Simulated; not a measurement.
**GdPd3: how far a computed U hangs on its recipe**

Wanted: U for Gd in GdPd3 without fitting to experiment, with its cost and its spread between recipes.

Program: an electronic-structure code. Level of theory: functionals named at each step; plane waves, U on orthogonalised atomic orbitals unless named otherwise, collinear spin, no spin–orbit coupling. Results are calculated unless marked as measured.

The database entry behind the starting cell differs from later determinations by our own check (about 0.3 % short), so it need not match the best structure at ambient conditions.

## 1. The structure

The structure is cubic, space group Pm-3m (No. 221). Conventional cell: a = 4.080 Å, b = 4.080 Å, c = 4.080 Å, α = 90.00°, β = 90.00°, γ = 90.00°. Nearest to Gd lie 12 Pd at 2.88 Å. Nearest to Pd lie 4 Gd at 2.88 Å and 8 Pd at 2.88 Å. Farther neighbours are not listed.

## 2. The reference order

The response depends on the magnetic state, so a state is chosen first, with a typed U.

3 starts were run under PBE with U = 6.12 eV on Gd f, ortho-atomic projectors; the lowest per atom is taken, and its run is shown. Energies are taken at zero occupation width; by the printed free energies another start would be lowest, so the choice is not firm.

input.yaml

```yaml
crystal:
  lattice:
    - [4.08, 0.0, 0.0]
    - [0.0, 4.08, 0.0]
    - [0.0, 0.0, 4.08]
  atoms:
    - { symbol: Gd, position: [0.0, 0.0, 0.0], spin: 7.0 }
    - { symbol: Pd, position: [0.0, 0.5, 0.5] }
    - { symbol: Pd, position: [0.5, 0.0, 0.5] }
    - { symbol: Pd, position: [0.5, 0.5, 0.0] }
magnetization:
  spin_polarized: true
kpoints:
  mp_grid: { grid: [10, 10, 10] }
hamiltonian:
  xc: pbe
  hubbard:
    sites: [{ species: Gd, l: f, u_eff: 6.12 }]
    projectors: ortho-atomic
scf:
  occupations: { method: fermi_dirac, width: 0.1 }
output:
  eigenvalues: true
```

Started as:

```
$ dft run input.yaml --threads 4 --pin off --max-ram 8192MiB --backend cpu --events-out ev --progress --plain --runs-dir out
```

Numbers of over 12 decimals in the logs are rounded to 6 here.

What it wrote:

```text
Engine: dft, aarch64-unknown-linux-gnu
Pseudopotentials: kind: paw
Pseudopotential: Gd, paw, valence charge 18, recommended cutoff 420 eV (normal), Gd.paw
Pseudopotential: Pd, paw, valence charge 18, recommended cutoff 420 eV (normal), Pd.paw
Functional definition: PBE
  parameter kappa = 0.804
  parameter beta = 0.066725
  exchange = pbe_x(kappa = kappa, mu = beta*pi^2/3)
  correlation = pbe_c(beta = beta)
Crystal: 4 atoms, lattice volume = 67.917 Å³
Basis set: ecut = 420 eV, 1357 PW (Γ)
Bands: 48, of which v1, the nominal top of the filled ones, is band 36 counted from 1 (35 counted from 0)
Symmetry: 48 space group operations
Space group: Pm-3m (ITA 221), of the structure as read, at distance tolerance 4.1e-5 Å
Magnetic group: BNS 221.92 (UNI 1594), of the structure as read, at distance tolerance 4.1e-5 Å
k-points: 56 of 1000
Non-local potential: Gd, projectors of the file, l = 0: 3, l = 1: 2, l = 2: 2, l = 3: 3
Non-local potential: Pd, projectors of the file, l = 0: 2, l = 1: 2, l = 2: 2, l = 3: 1
PAW form: soft (Blöchl's): semilocal exchange-correlation on the pseudo side does not see the compensation charge
PAW one-centre angular grid: Gd, 590 points (default); XC on 64 Gauss nodes
PAW one-centre angular grid: Pd, 590 points (default); XC on 64 Gauss nodes
Initial density: superposition of atomic densities (chi_scale 0.1, normalization cell, long waves kept (reshape's long-wave potential 0.00 eV rms))
Starting moments: Σ|m| = 7 μB on 1 of 4 sites
Initial wavefunctions: pseudopotential atomic-orbital guess
Functional: x = pbe(κ = 0.804, μ = 0.219515), c = pbe(β = 0.066725)
[...]
SCF converged after 11 iterations
Magnetization: 7.1005 μB (39.5503 up, 32.4497 down)
Absolute magnetization: 7.2961 μB (∫|ρ↑−ρ↓|, with the PAW one-centre terms)
Spin contamination: 0.0557 ħ² per cell (⟨S²⟩ above its minimum at these occupations)
Per-site moments (μB) at R_I (Å): [(7.030700, 1.190061), (-0.025860, 1.190061), (-0.025860, 1.190061), (-0.025860, 1.190061)]
Free energy (F): -30253.812573 eV
Harris-Foulkes:  -30253.812573 eV  (|F-HF|=1.06e-8)
Internal energy: -30253.762531 eV  (E = F + TS)
E sigma→0 (E₀):  -30253.787552 eV
Entropy (-TS):   -0.050042 eV (-12.511 meV/atom)
Fermi energy:    18.953991 eV
--- Per-component energies (eV) ---
  E_band       = -380.258302
  E_kinetic    = 1958.209694
  E_local      = -7170.599216  (includes V_loc(G=0)·N_el)
  E_nonlocal   = 935.727316
  E_hartree    = 2953.344226
  E_xc         = -744.893252
  E_vxc        = -895.159744  (∫ρ·V_xc dr)
  E_hubbard    = 0.167598  (on-site DFT+U / exact-exchange correction)
  E_vhub       = -21.223588  (the Hubbard potential's part of the band-sum identity)
  E_paw        = -17700.128346  (= ΣΔE_a)
  E_vpaw       = -1093.903144  (= ΣTr[D̂ρ^β])
  E_aug_tail   = 0.000555  (compensation charges beyond the density's cutoff)
  E_ewald      = -10485.591104
  E_smearing   = -0.050042  (= −TS)
  E_closure    = 0.000000  (closes the sum)
  Σ components = -30253.812573   (vs F -30253.812573, Δ=0.00e0)
--- Band table (eV; the first three rows and the last of 112) ---
  k-point 0 ↑: bands = [... 32 lower, 16.5694, 17.8809, 17.8809, 18.3982, 18.8594, 18.8594, 18.8594, 22.4391, ... 8 higher]
  k-point 1 ↑: bands = [... 32 lower, 16.6149, 17.8222, 17.8921, 18.3353, 18.6641, 18.6641, 18.8595, 21.5786, ... 8 higher]
  k-point 2 ↑: bands = [... 32 lower, 16.7395, 17.6592, 17.9146, 18.1565, 18.1769, 18.1769, 18.8601, 20.3592, ... 8 higher]
  k-point 55 ↓: bands = [... 32 lower, 21.4155, 21.4155, 21.4155, 21.7737, 21.7737, 21.7737, 23.0237, 23.0237, ... 8 higher]
Occupation matrices written to <dir>
```

Run time: 9.3 s. Hardware: 4 threads of Arm Neoverse V1, shared host; peak memory 0.68 GiB; 31 s of CPU time.

```tsv
start	atoms	final state	energy (meV an atom)
parallel +	4	ferromagnetic	0.0
compensated q=(0,0,1/2) +−	8	antiferromagnetic	0.6
compensated q=(1/2,1/2,1/2) +−	8	antiferromagnetic	0.6
```

Spin moment in the sphere by atom:

```tsv
atom	spin moment in the sphere (μB)
Gd1	7.03
Pd2	-0.03
Pd3	-0.03
Pd4	-0.03
```

Spin density of the compensated q=(0,0,1/2) +− start:

Spin density in the ac plane at fractional y = 0.000, with atoms of Gd and Pd within 0.2 Å of it.

Ten even steps from '_' (-13 e/Å³) to '@' (14 e/Å³), each cell a mean:
```
%%##++++==============++++##
++++++==================++++
++++======================++
============================
============================
============================
============================
============================
============================
============================
::--======================--
__..====================--..
..::====================--::
============================
============================
============================
============================
============================
============================
============================
============================
++++++==================++++
##**++++==============++++**
@@%%++++==============++**%%
```
Columns run along a (4.1 Å), rows up along c (8.2 Å). Atoms in or near the plane, at fractional coordinates: Gd at (0.00, 0.00), Gd at (0.00, 0.50), Pd at (0.50, 0.25), Pd at (0.50, 0.75).

## 3. PBE

A run without U, to see what the plain functional makes of this start.

input.yaml, the sections that differ from step 2:

```yaml
crystal:
  lattice:
    - [4.08, 0.0, 0.0]
    - [0.0, 4.08, 0.0]
    - [0.0, 0.0, 4.08]
  atoms:
    - { symbol: Gd, position: [0.0, 0.0, 0.0], spin: 7.7 }
    - { symbol: Pd, position: [0.0, 0.5, 0.5] }
    - { symbol: Pd, position: [0.5, 0.0, 0.5] }
    - { symbol: Pd, position: [0.5, 0.5, 0.0] }
hamiltonian:
  xc: pbe
# magnetization, kpoints, scf, output: as in step 2
```

What it wrote:

```text
[...]
Crystal: 4 atoms, lattice volume = 67.917 Å³
Basis set: ecut = 420 eV, 1357 PW (Γ)
Bands: 48, of which v1, the nominal top of the filled ones, is band 36 counted from 1 (35 counted from 0)
Symmetry: 48 space group operations
[...]
k-points: 56 of 1000
[...]
Starting moments: Σ|m| = 7.7 μB on 1 of 4 sites
[...]
SCF iter   1: F=—  HF=-30271.043662 eV  |F-HF|=—  |Δ(HF+E_count)|=         —  Δρ=1.72e-1 (↑1.72e-1 ↓1.70e-1)  dr2=1.34e2  dr2_m=1.52e-2  M=7.067 μB ∫|m|=7.205 μB  β_m=0.30  ethr=3.10e-3  ⟨swp⟩=6.1  Hψ=18952  notcnv=0
[...]
SCF iter  12: F=-30254.097874 eV  HF=-30254.097874 eV  |F-HF|=1.22e-8  |Δ(HF+E_count)|=   9.96e-9  Δρ=2.62e-6 (↑1.18e-6 ↓2.62e-6)  dr2=1.49e-8  dr2_m=4.78e-10  M=7.070 μB ∫|m|=7.079 μB  ethr=2.14e-11  ⟨swp⟩=7.3  Hψ=18830  notcnv=0
SCF 1 converged in 12 iterations: F = -30254.097874 eV  dr2 = 1.49e-8
[...]
SCF converged after 12 iterations
Magnetization: 7.0698 μB (39.5349 up, 32.4651 down)
Absolute magnetization: 7.0828 μB (∫|ρ↑−ρ↓|, with the PAW one-centre terms)
[...]
Per-site moments (μB) at R_I (Å): [(6.930390, 1.190061), (0.00852054, 1.190061), (0.00852054, 1.190061), (0.00852054, 1.190061)]
Free energy (F): -30254.097874 eV
[...]
Internal energy: -30254.049311 eV  (E = F + TS)
E sigma→0 (E₀):  -30254.073592 eV
Entropy (-TS):   -0.048563 eV (-12.141 meV/atom)
Fermi energy:    18.921466 eV
[...]
--- Band table (eV; the first three rows and the last of 112) ---
  k-point 0 ↑: bands = [... 32 lower, 16.5220, 17.8200, 17.8200, 18.3338, 18.7930, 18.7930, 18.7930, 22.4803, ... 8 higher]
  k-point 1 ↑: bands = [... 32 lower, 16.5743, 17.7624, 17.8339, 18.2722, 18.6019, 18.6019, 18.7932, 21.5890, ... 8 higher]
  k-point 2 ↑: bands = [... 32 lower, 16.7143, 17.6029, 17.8660, 18.0962, 18.1245, 18.1245, 18.7937, 20.3589, ... 8 higher]
  k-point 55 ↓: bands = [... 32 lower, 20.3286, 20.3286, 20.3286, 20.4826, 20.4826, 20.4826, 20.9479, 21.6260, ... 8 higher]
```

Elapsed: 11 s, on 4 threads; peak memory 0.62 GiB.

Read from the output:

```
magnetization  : 7.07 μB
final state    : ferromagnetic
largest moment : 6.93 μB
```

## 4. PBE, one cell

The cheapest recipe shifts the site in the one cell.

input.yaml, as its differences from that of step 3:

```diff
@@ -13,5 +13,8 @@
 kpoints:
-  mp_grid: { grid: [10, 10, 10] }
+  mp_grid: { grid: [7, 7, 7] }
 hamiltonian:
   xc: pbe
+  hubbard:
+    sites: [{ species: Gd, l: f, u_eff: linear-response }]
+    projectors: ortho-atomic
 scf:
```

What it wrote:

```text
[...]
davidson cushion auto → off  (block headroom 8 ≥ Hubbard manifold empty extent 4; pin scf.eigensolver.cushion to override)
LR-U cycle 1: input U_eff = [0.000] eV
Crystal: 4 atoms, lattice volume = 67.917 Å³
Basis set: ecut = 420 eV, 1357 PW (Γ)
Bands: 48, of which v1, the nominal top of the filled ones, is band 36 counted from 1 (35 counted from 0)
Symmetry: 48 space group operations
[...]
k-points: 20 of 343
[...]
Starting moments: Σ|m| = 7.7 μB on 1 of 4 sites
[...]
SCF iter   1: F=—  HF=-30292.536673 eV  |F-HF|=—  |Δ(HF+E_count)|=         —  Δρ=6.36e-1 (↑2.95e-1 ↓6.36e-1)  dr2=8.21e2  dr2_m=3.04e1  M=1.041 μB ∫|m|=1.468 μB  β_m=0.30  ethr=1.00e-1  ⟨swp⟩=5.5  Hψ=5226  notcnv=0
[...]
SCF iter  14: F=—  HF=-30245.750564 eV  |F-HF|=—  |Δ(HF+E_count)|=    1.35e0  Δρ=3.05e-2 (↑1.84e-2 ↓3.05e-2)  dr2=2.08e0  dr2_m=2.53e-2  M=7.040 μB ∫|m|=7.076 μB  β_m=0.30  ethr=3.50e-3  ⟨swp⟩=2.5  Hψ=3964  notcnv=0
[...]
spin-set hold released at iteration 14 (site moments contracting): the magnetisation degrees of freedom join the quasi-Newton model from the next iteration; the mixer history was flushed
SCF iter  15: F=—  HF=-30249.966014 eV  |F-HF|=—  |Δ(HF+E_count)|=    4.22e0  Δρ=1.26e-2 (↑4.40e-3 ↓1.26e-2)  dr2=2.69e-1  dr2_m=1.99e-2  M=7.049 μB ∫|m|=7.055 μB  β_m=0.65  ethr=2.89e-3  ⟨swp⟩=3.0  Hψ=4447  notcnv=0
[...]
SCF iter  28: F=-30254.102989 eV  HF=-30254.102989 eV  |F-HF|=0.00e0  |Δ(HF+E_count)|=  3.64e-12  Δρ=3.26e-8 (↑2.49e-8 ↓3.26e-8)  dr2=2.99e-12  dr2_m=2.20e-14  M=7.044 μB ∫|m|=7.057 μB  ethr=1.27e-12 (applied; sched 1.00e-12)  ⟨swp⟩=2.0  Hψ=3370  notcnv=0
SCF 1 converged in 28 iterations: F = -30254.102989 eV  dr2 = 2.99e-12
[...]
Starting moments: Σ|m| = 7.7 μB on 1 of 4 sites; this step starts from the density that it was given
[...]
SCF 2 converged in 9 iterations: F = -30254.013655 eV  dr2 = 2.26e-13
[...]
SCF 3 converged in 9 iterations: F = -30254.192333 eV  dr2 = 2.69e-13
LR-U cycle 1: largest |computed − input| of the U and V asked for = 3.6163 eV
LR-U result after 1 cycle(s), on one cell, whose images are shifted too, at d_alpha = 0.0125 eV:
  orbit [0]: n₀ = 7.1471, χ₀ = -0.0890 eV⁻¹, χ = -0.0673 eV⁻¹, U = 3.616 eV (written back: yes)
Signs of the perturbation — the screened responses to the two lie 0.32 % off their mean on orbit [0]
[...]
SCF 4 converged in 19 iterations: F = -30253.900103 eV  dr2 = 4.44e-9
[...]
SCF converged after 19 iterations
Magnetization: 7.0728 μB (39.5364 up, 32.4636 down)
Absolute magnetization: 7.2159 μB (∫|ρ↑−ρ↓|, with the PAW one-centre terms)
[...]
Per-site moments (μB) at R_I (Å): [(7.003374, 1.190061), (-0.018545, 1.190061), (-0.018545, 1.190061), (-0.018545, 1.190061)]
Free energy (F): -30253.900103 eV
[...]
Internal energy: -30253.857777 eV  (E = F + TS)
E sigma→0 (E₀):  -30253.878940 eV
Entropy (-TS):   -0.042326 eV (-10.582 meV/atom)
Fermi energy:    18.995156 eV
[...]
--- Band table (eV; the first three rows and the last of 40) ---
  k-point 0 ↑: bands = [... 32 lower, 16.5618, 17.8703, 17.8703, 18.3862, 18.8475, 18.8475, 18.8475, 22.4538, ... 8 higher]
  k-point 1 ↑: bands = [... 32 lower, 16.6544, 17.7533, 17.8927, 18.2597, 18.4702, 18.4702, 18.8479, 21.0780, ... 8 higher]
  k-point 2 ↑: bands = [... 32 lower, 16.8657, 17.4608, 17.6633, 17.6633, 17.8358, 18.0083, 18.8488, 19.2856, ... 8 higher]
  k-point 19 ↓: bands = [... 32 lower, 20.8531, 21.2766, 21.2766, 21.7800, 21.7800, 21.8924, 21.9198, 21.9198, ... 8 higher]
Occupation matrices written to <dir>
```

The job ended after 16 s (4 threads; peak memory 0.52 GiB; 61 s of CPU time).

Bare and screened response, and U:

```tsv
site	electrons	χ₀ (1/eV)	χ (1/eV)	U (eV)
Gd1	7.147	-0.08902	-0.06734	3.62
```

For Gd1 the on-site elements alone give 1/χ₀ − 1/χ = 3.62 eV, the inverses of the full matrices 3.62 eV, and the program reports 3.62 eV. The state, moments and gap printed next belong to the closing SCF at this U.

Read from the output:

```
magnetization  : 7.073 μB
final state    : ferromagnetic
largest moment : 7.003 μB
```

U on Gd is 3.62 eV. All images of the site are shifted together here, so the value is not converged.

## 5. PBE, q-mesh 2×2×2

A mesh of wavevectors stands for a supercell in which the shifted site is farther from its images.

input.yaml, as its differences from that of step 4:

```diff
@@ -13,3 +13,3 @@
 kpoints:
-  mp_grid: { grid: [7, 7, 7] }
+  mp_grid: { grid: [8, 8, 8] }
 hamiltonian:
@@ -19,2 +19,3 @@
     projectors: ortho-atomic
+    lr: { qmesh: [2, 2, 2] }
 scf:
```

What it wrote:

```text
[...]
LR-U cycle 1: input U_eff = [0.000] eV
Crystal: 4 atoms, lattice volume = 67.917 Å³
Basis set: ecut = 420 eV, 1357 PW (Γ)
Bands: 48, of which v1, the nominal top of the filled ones, is band 36 counted from 1 (35 counted from 0)
Symmetry: 48 space group operations
[...]
k-points: 35 of 512
[...]
Starting moments: Σ|m| = 7.7 μB on 1 of 4 sites
[...]
SCF iter   1: F=—  HF=-30292.533398 eV  |F-HF|=—  |Δ(HF+E_count)|=         —  Δρ=6.36e-1 (↑2.95e-1 ↓6.36e-1)  dr2=8.22e2  dr2_m=3.04e1  M=1.052 μB ∫|m|=1.466 μB  β_m=0.30  ethr=1.00e-1  ⟨swp⟩=5.6  Hψ=9159  notcnv=0
[...]
SCF iter  27: F=-30254.106131 eV  HF=-30254.106131 eV  |F-HF|=7.28e-12  |Δ(HF+E_count)|=  2.91e-11  Δρ=9.35e-8 (↑5.27e-8 ↓9.35e-8)  dr2=9.56e-12  dr2_m=1.44e-12  M=7.040 μB ∫|m|=7.052 μB  ethr=1.27e-12 (applied; sched 1.00e-12)  ⟨swp⟩=2.2  Hψ=5914  notcnv=0
SCF 1 converged in 27 iterations: F = -30254.106131 eV  dr2 = 9.56e-12
[...]
LR-U reference ψ shed before the perturbed-orbit SCFs — 0.07 GiB of wavefunction and exchange-operator storage released
NSCF: frozen V_eff on 35 k-points
[...]
DFPT response loops at q = (0, 0, -0.5) (fractional): preconditioner auto → Kerker (q_TF=auto, 2.755 Å⁻¹) (partly filled bands, converged f_vac=0.000); β = 1.00, the filter's whole step (`scf.mixing.beta` (0.30) is not read by the response loops under this deck's `scf.mixing.preconditioner`; to damp them name `kerker` or `kerker_dos`, under which they read `scf.mixing.beta`, and type it under 1.00, their step now; both keys bind the ground state too); Broyden in place of MSR1
[...]
LR-U cycle 1: largest |computed − input| of the U and V asked for = 3.7142 eV
LR-U result after 1 cycle(s), on the 2×2×2 q mesh at shift [0, 0, 0]:
[...]
q = [0.0000, 0.0000, 0.0000], weight 0.1250: sites [0] shifted on 35 pairs of k-points with 48 bands, 6 passes, the loops' stops and last bands leave some 1.6e-5 eV⁻¹ in χ
[...]
SCF 2 converged in 20 iterations: F = -30253.898565 eV  dr2 = 2.74e-9
[...]
SCF converged after 20 iterations
Magnetization: 7.0574 μB (39.5287 up, 32.4713 down)
Absolute magnetization: 7.2090 μB (∫|ρ↑−ρ↓|, with the PAW one-centre terms)
[...]
Per-site moments (μB) at R_I (Å): [(7.001667, 1.190061), (-0.020886, 1.190061), (-0.020886, 1.190061), (-0.020886, 1.190061)]
Free energy (F): -30253.898565 eV
[...]
Internal energy: -30253.845253 eV  (E = F + TS)
E sigma→0 (E₀):  -30253.871909 eV
Entropy (-TS):   -0.053311 eV (-13.328 meV/atom)
Fermi energy:    18.890621 eV
[...]
--- Band table (eV; the first three rows and the last of 70) ---
  k-point 0 ↑: bands = [... 32 lower, 16.5538, 17.8627, 17.8627, 18.3761, 18.8374, 18.8374, 18.8374, 22.4486, ... 8 higher]
  k-point 1 ↑: bands = [... 32 lower, 16.6252, 17.7724, 17.8803, 18.2789, 18.5428, 18.5428, 18.8377, 21.2924, ... 8 higher]
  k-point 2 ↑: bands = [... 32 lower, 16.8055, 17.5347, 17.8663, 17.8663, 17.8875, 18.0329, 18.8385, 19.7281, ... 8 higher]
  k-point 34 ↓: bands = [... 32 lower, 21.2826, 21.2826, 21.2826, 21.7666, 21.7666, 21.7666, 21.9358, 21.9358, ... 8 higher]
Occupation matrices written to <dir>
```

It took 1.8 min on 4 threads; peak memory 1 GiB.

Site by site:

```tsv
site	electrons	χ₀ (1/eV)	χ (1/eV)	U (eV)
Gd1	7.148	-0.08975	-0.06731	3.71
```

For Gd1 the on-site elements alone give 1/χ₀ − 1/χ = 3.71 eV, the inverses of the full matrices 3.71 eV, and the program reports 3.71 eV. The state, moments and gap printed next belong to the closing SCF at this U.

This step gave:

| Property | Result |
| --- | --- |
| magnetization | 7.057 μB |
| final state | ferromagnetic |
| largest moment | 7.002 μB |

U on Gd is 3.71 eV here against 3.62 eV (+3 %) in the run that differs in the way the response is sampled and in its k-mesh (PBE, one cell), at 6.9 times its CPU time. Only one of the two values carries the program's interpolation, which is part of the difference.

## 6. PBE, one cell

This input is changed on purpose, to see how the response run answers a poor choice.

input.yaml, as its differences from that of step 5:

```diff
@@ -13,3 +13,3 @@
 kpoints:
-  mp_grid: { grid: [8, 8, 8] }
+  mp_grid: { grid: [10, 10, 10] }
 hamiltonian:
@@ -19,5 +19,6 @@
     projectors: ortho-atomic
-    lr: { qmesh: [2, 2, 2] }
+    lr: { d_alpha: 1.0 }
 scf:
   occupations: { method: fermi_dirac, width: 0.1 }
+  max_iter: 100
 output:
```

What it wrote:

```text
[...]
LR-U cycle 1: input U_eff = [0.000] eV
Crystal: 4 atoms, lattice volume = 67.917 Å³
Basis set: ecut = 420 eV, 1357 PW (Γ)
Bands: 48, of which v1, the nominal top of the filled ones, is band 36 counted from 1 (35 counted from 0)
Symmetry: 48 space group operations
[...]
k-points: 56 of 1000
[...]
k-point 1 ↑: bands = [... 32 lower, 16.6045, 17.8081, 17.8782, 18.3202, 18.6492, 18.6492, 18.8438, 21.5812, ... 8 higher]
  k-point 2 ↑: bands = [... 32 lower, 16.7311, 17.6458, 17.9025, 18.1419, 18.1642, 18.1642, 18.8443, 20.3592, ... 8 higher]
  k-point 55 ↓: bands = [... 32 lower, 21.2943, 21.2943, 21.2943, 21.7729, 21.7729, 21.7729, 21.9489, 21.9489, ... 8 higher]
Occupation matrices written to <dir>
[key lines of the parts left out:]
Converged-ψ floor refinement (derivative, response, wavefunction or occupation consumer): ⟨swp⟩=2.1  Hψ=9449  notcnv=0
SCF converged after 18 iterations
Magnetization: 7.0942 μB (39.5471 up, 32.4529 down)
Free energy (F): -30253.890502 eV
Fermi energy:    18.946821 eV
```

Run time: 75 s. Hardware: 4 threads; peak memory 0.71 GiB.

The cycle converged. A setting was moved off its sound value on purpose, so this run is a test.

The fault put into the input: a perturbation far outside the linear range.

It printed U = 3.74 eV for Gd, from a second pass in which the program cut the shift to 0.25 eV.

(Part 1 of 2 ends here.)

[Logs and program files are shortened in this print: banners, set-up blocks, solver, clock and traceback lines can be left out without a mark of their own.]

[Logs are printed without paths, hosts, clocks, repeated set-up lines and the standing remarks that a program may print on its own settings, such as how far it seeks lower states.]

[Hosts, paths, dates, database ids (printed as entryN), source tags and the programs' standing remarks are cut or masked in the printed files.]

[Where a cell is said to come from a database of computed structures, the database is the Materials Project.]
